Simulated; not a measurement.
# AlN (P6_3mc): Ca_Al, q = 0, part 3 of 3

How does the lattice of AlN (P6_3mc) respond to Ca_Al at charge 0, and which states lie at the filling edge? The model is a cell of 72 host atoms with 1 Al taken out and 1 Ca put in.

Plane-wave PAW DFT, r2SCAN and HSE06; relaxation and single points of a defect supercell.

So far: The structure; Geometry, r2SCAN; Relaxation, HSE06.

### 4. Single point

Level of this step: plane-wave PAW DFT, HSE06; single point of a supercell; PAW set soft_1.

This run also reports how far each state near the gap is spread, and the spin density at the nuclei.

Contents of q0_M1.hyb/input.yaml:

```yaml
crystal:
  checkpoint: "../q0_M1.hrelax.run"
  host: checkpoint
basis:
  ecutwfc: 420
  xc_grid: 2
hamiltonian:
  xc: hse06
  pseudopotentials: { kind: paw, paw: { folder: soft_1 } }
kpoints:
  mp_grid: { grid: [1, 1, 1], shift: [0.25, 0.25, 0.25] }
magnetization:
  spin_polarized: true
  initial_magnetization: 1
  spin_locking: { lock_magnetization: hard }
scf:
  occupations: { method: fermi_dirac, width: 0.01 }
  max_iter: 100
output:
  forces: true
  charged_corrections:
    epsilon: [4.49, 4.49, 4.72]
    static_epsilon: [8.15, 8.15, 9.65]
    defect_position: [0.444444, 0.555556, 0.499602]
  eigenvalues: true
  eigenstates: { localisation: true }
  populations: true
  efg: {}
  write_density: true
  write_potential: true
  volumetric_format: npy
checkpoint:
  read: "../q0_M1.hrelax.run"
  write: "../q0_M1.hyb.run"
  compress: false
  write_wavefunctions: false
  write_every: 100000
```

Run with:

```console
$ dft run input.yaml --threads 8 --pin off --max-ram 18841MiB --backend cpu --events-out ev --progress --plain --runs-dir out
```

Numbers of over 12 decimals in the logs are rounded to 6 here.

What it wrote:

```text
[...]
Warning: checkpoint.read: spin seed differs: saved <digest>, current <digest>; [...]
Warning: checkpoint.read: where the exact-exchange loop starts from the saved orbitals it accepts no state on its first cycle, because this run fills its levels by another recipe than the state's run did (scf.occupations, or the total moment that [...]
[...]
Crystal: 72 atoms, lattice volume = 748.907 Å³
Basis set: ecut = 420 eV, 14685 PW (Γ), exchange–correlation on 128×128×144 points (8 copies of the dense FFT grid, shifted against one another)
Bands: 220, of which v1, the nominal top of the filled ones, is band 148 counted from 1 (147 counted from 0)
Symmetry: 1 space group operations
k-points: 1
[...]
atom  43  N  V_zz =    -2.074936   η = 0.0230   by run symmetry: not_imposed
[...]
atom  45  Al V_zz =    -1.143106   η = 0.1642   by run symmetry: not_imposed
[...]
--- Band table (eV) ---
[...]
--- Löwdin populations: 72 sites ---
  site symbol       q [e]    m [muB]
     0     Al      1.8814    -0.0004
     1     Al      1.9109    -0.0016
  [... 6 atoms left out ...]
     8     Al      1.9192    -0.0014
  [... 1 atom left out ...]
    10      N      6.1738     0.0423
  [... 1 atom left out ...]
    12     Al      1.9141    -0.0003
  [... 20 atoms left out ...]
    33     Ca      8.1640     0.0110
    34      N      5.8387     0.7630
    35      N      6.0386     0.0131
  [... 3 atoms left out ...]
    39      N      6.1635     0.0037
    40     Al      1.9192    -0.0013
  [... 1 atom left out ...]
    42      N      6.1742     0.0413
  [... 1 atom left out ...]
    44     Al      1.9141    -0.0003
  [... 27 atoms left out ...]
  spilling = 0.008900 (of n_electrons = 295.000000)
[key lines of the parts left out:]
Magnetization: 1.0000 μB (148.0000 up, 147.0000 down)
Free energy (F): -34565.666439 eV
Fermi energy:    7.382476 (↑ 9.734585, ↓ 7.382475) eV
```

The job ended after 3.1 min (8 threads of Arm Neoverse V1, shared host; peak memory 3.1 GiB).

From eigenstates.tsv, first k-point; energies on the run's zero. The participation number counts the atoms that a state is spread over, of 72; bands count from 0.

```
spin  band  energy (eV)  occupation  participation  largest share on  share
down   141        5.941        1.00           33.4               N11   0.07
down   142        5.975        1.00           40.7               N43   0.07
down   143        6.067        1.00           36.1               N11   0.07
down   144        6.331        1.00           11.5               N43   0.23
down   145        6.403        1.00            9.2               N40   0.25
down   146        6.676        1.00            8.5               N43   0.22
down   147        8.089        0.00            2.9               N35   0.57
down   148       12.903        0.00           35.8              Ca34   0.11
down   149       13.004        0.00           50.9              Ca34   0.06
down   150       13.170        0.00           58.5              Ca34   0.05
down   151       13.215        0.00           60.0              Ca34   0.05
  up   142        5.934        1.00           42.7               N11   0.05
  up   143        5.977        1.00           37.4               N43   0.08
  up   144        6.058        1.00           38.8               N11   0.06
  up   145        6.320        1.00           10.0               N43   0.23
  up   146        6.381        1.00           10.8               N11   0.23
  up   147        6.577        1.00            8.9               N40   0.21
  up   148       12.892        0.00           33.9              Ca34   0.12
  up   149       12.992        0.00           48.8              Ca34   0.06
  up   150       13.160        0.00           58.0              Ca34   0.05
  up   151       13.201        0.00           60.5              Ca34   0.04
  up   152       13.268        0.00           64.1              Ca34   0.03
```

Under HSE06 at one point at (¼, ¼, ¼), the highest filled state is spin down, spread over 9 of 72 atoms, and the lowest empty one, 1.41 eV above it, is spin down, spread over 3 of 72 atoms.

Valence electrons by atom (Löwdin), nearest atoms first, with the excess over far atoms of the same element, which can also hold differences between inequivalent host sites (the log counts sites from 0):

```
atom  distance from the centre (Å)  electrons  excess
Ca34                          0.13      8.164       -
 N11                          2.14      6.174   0.124
 N43                          2.14      6.174   0.124
 N40                          2.14      6.164   0.114
 N35                          2.31      5.839  -0.211
 N36                          3.02      6.039  -0.011
Al13                          3.11      1.914   0.032
Al45                          3.12      1.914   0.032
```

The largest moments in the atoms' spheres: N35 0.53, N27 0.06, N59 0.06, Ca34 0.03, N11 0.03, N43 0.03 μB.

Isotropic hyperfine couplings from the contact spin densities (Fermi contact term with core polarisation, no dipolar part), the largest:

```
atom  isotope  distance from the centre (Å)  contact spin density (e/Å³)  A (MHz)
Al58     27Al                          3.20                       -0.178    -30.8
Al26     27Al                          3.20                       -0.178    -30.7
 N35      14N                          2.31                        0.501     24.0
Al33     27Al                          3.22                       -0.118    -20.4
Ca34     43Ca                          0.13                        0.289    -12.9
Al42     27Al                          3.12                      -0.0291     -5.0
Al10     27Al                          3.12                      -0.0244     -4.2
 N59      14N                          4.77                       0.0677      3.2
 N27      14N                          4.77                       0.0674      3.2
Al50     27Al                          5.38                      -0.0151     -2.6
```

Spin density in the ac plane at fractional y = 0.556, through the centre, with atoms of Al and N and Ca within 0.45 Å of it.

Ten even steps from '_' (-0.60 × 1e-2 e/Å³) to '@' (3.96 × 1e-2 e/Å³), each cell a mean:
```
....................................................
....................................................
....................................................
....................................................
....................................................
......................::............................
....................................................
......................::::..........................
....................................................
....................................................
..................::==::::::........................
..................--@@##++==..::--..____............
::..................====++::::****::____............
::......................::..--%%##::________........
............................--++--..________........
..............................::..____..............
..................................__................
........................::..........................
......................::==--..........::--..........
....................----::::............::..........
....................::::................::::........
....................................................
....................................................
....................................................
```
Columns run along a (9.3 Å), rows up along c (10.0 Å). Atoms in or near the plane, at fractional coordinates: Al at (0.11, 0.50), N at (0.11, 0.19), Al at (0.11, 0.00), N at (0.11, 0.69), Ca at (0.45, 0.49), N at (0.45, 0.20), Al at (0.44, 0.00), N at (0.45, 0.72), Al at (0.79, 0.50), N at (0.78, 0.19), Al at (0.78, 0.00), N at (0.78, 0.69).

Electrostatic potential energy in the ac plane at fractional y = 0.556, through the centre, with atoms of Al and N and Ca within 0.45 Å of it. With pseudopotentials it is smooth inside the atoms' cores, unlike the true potential.

Values in eV, 13 rows by 16 columns, each cell a mean:
```
  1   0  -2   3   9   5  -2   0  -1   8   8  -2   1  -3   6   9
  9   6   7   9  10  10   8   6   9  10   9   8   6   7  10  10
  8   9   9   6   1   6   6   2   7   2   3   8   8   9   5   2
  3 -25 -22   4   1   4 -20 -35  -4   3   3  -5 -30 -11   4   0
  7 -17 -14   8   9  10   3  -5   7   9  10   1 -21  -5   9   9
  3  -2  -2   5  10   8  -5 -16  -3   7   8   0  -1  -2   5   9
 -3   7   4   0  10   4 -29 -40 -24   4   7  -4   7   1   2   8
  6  -1   0   8  11   9  -4 -14  -2   8   9   5  -1   1   8  10
  9  10  10   9   8   9  10   9   9   8   9  10  10  10   8   7
  5  -3  -1   5  -1   5  -1  -9   5   2   2   6  -4   2   2  -2
  3 -33 -28   5   5   7 -19 -34  -4   5   5  -5 -37 -19   7   5
  8  -4  -2   9  10   9   2  -3   6  10   9   5  -6   1  10  10
 -2   4   2   1   9   3  -1   5  -3   8   8  -3   5  -2   4   9
```
Columns run along a (9.3 Å; values clipped at the 3rd and 97th percentile), rows up along c (10.0 Å). Atoms in or near the plane, at fractional coordinates: Al at (0.11, 0.50), N at (0.11, 0.19), Al at (0.11, 0.00), N at (0.11, 0.69), Ca at (0.45, 0.49), N at (0.45, 0.20), Al at (0.44, 0.00), N at (0.45, 0.72), Al at (0.79, 0.50), N at (0.78, 0.19), Al at (0.78, 0.00), N at (0.78, 0.69).

Valence density in the ac plane at fractional y = 0.556, through the centre, with atoms of Al and N and Ca within 0.45 Å of it. It is the smooth field of the valence electrons, not physical close to the nuclei.

Ten steps, logarithmic in the rise over the least value, from '_' (0.1 e/Å³) to '@' (5.7 e/Å³), each cell a mean:
```
==::____::--======--::____::========--..__..--======
==--....::--======--::....::--======--::..::--======
--::......::------::......::::------::......::------
............::::::::::::::::::::::............::::::
::::------::....::--==++++==--::..::::------::::....
--++****++==::::--++**%%##**==::::--==******==--::::
==##%%%%##++--::--++%%%%%%##++--::==**%%%%%%**==::::
==##%%%%##++--::--++##%%%%**==::::==**%%%%%%**==::::
--++####**==::....--++**++==::....--++####**++--....
::==++++==::..____..--====--..____..--==++==--::....
::::::::::::......--**%%%%**--____..::::::::::::::..
--..____..::::::::++%%@@@@%%++::..::::..____::------
==::____::--==----++%%@@@@%%++::::----::__..--======
--::....::--==------**####**--::------::..::--======
::::....::------::..::----::....::::::......::------
............::::..............................::::::
::::----::::......::--------::......::::----::::....
--++****++==::..::==++****++--::..--==++**++==--::::
==##%%%%##++--::--++##%%%%##==--::==**##%%%%**==::::
==##%%%%##++--::--++##%%%%##==::::==**%%%%%%**==::::
--**####**==::..::==**####++--....--++######++--..::
::==++++==::..__..::======--::....::--==++++--::....
::::::::::::::..::::::::::::::::::::::::::::::::....
--..____..----------..____::--------::______::------
```
Columns run along a (9.3 Å), rows up along c (10.0 Å). Atoms in or near the plane, at fractional coordinates: Al at (0.11, 0.50), N at (0.11, 0.19), Al at (0.11, 0.00), N at (0.11, 0.69), Ca at (0.45, 0.49), N at (0.45, 0.20), Al at (0.44, 0.00), N at (0.45, 0.72), Al at (0.79, 0.50), N at (0.78, 0.19), Al at (0.78, 0.00), N at (0.78, 0.69).

### 5. What came out

| Item | Value |
| --- | --- |
| charge | 0 |
| total moment | 1.00 μB, locked in the input |
| energy gained in the first finished relaxation of this state as set up | 5.32 eV, from the randomly displaced start |
| largest displacement from the ideal sites (HSE06) | 0.42 Å, counted against the far atoms |
| neighbours of Ca34 (HSE06) | N 2.17, N 2.17, N 2.19, N 2.23, N 2.94, Al 3.09, Al 3.09, Al 3.10, Al 3.12, Al 3.12, Al 3.14, Al 3.14 Å |
| move of Ca34 off its site | 0.13 Å |
| highest filled state at the first k-point | spin down, spread over 9 of 72 atoms |
| lowest empty state at the first k-point | 1.41 eV above it, spin down, spread over 3 of 72 atoms |
| largest moment in an atom's sphere | 0.53 μB on N35, 2.3 Å from the centre |
| largest contact hyperfine coupling | -31 MHz (27Al, Al58) |

At charge 0 the cell relaxes by 5.32 eV from its start (a figure that depends in part on that start) in its first finished relaxation; after the last one (HSE06) atoms stand up to 0.42 Å from the ideal sites; at the first k-point the highest filled state is spread over 9 of 72 atoms and the lowest empty one lies 1.41 eV above it. The energy fell by 5.321 eV from the randomly displaced start; against the sites as typed, N35 ends farthest off, by 0.39 Å, once the mean shift is taken out. Under HSE06, first to last step the energy falls by 0.033 eV; the largest move, 0.038 Å, is that of Al33. What this leaves open: one k-point off the zone centre stands for the whole zone.

[Logs are printed without paths, hosts, clocks, repeated set-up lines and the standing remarks that a program may print on its own settings, such as how far it seeks lower states.]

[Hosts, paths, dates, database ids (printed as entryN), source tags and the programs' standing remarks are cut or masked in the printed files.]

[A defect's name tells the site on which it was built; relaxed atoms can leave that site.]

[For some hosts the program warned that the k-mesh of the response run may be too coarse for force constants and the static dielectric constant; such warnings are not shown here.]
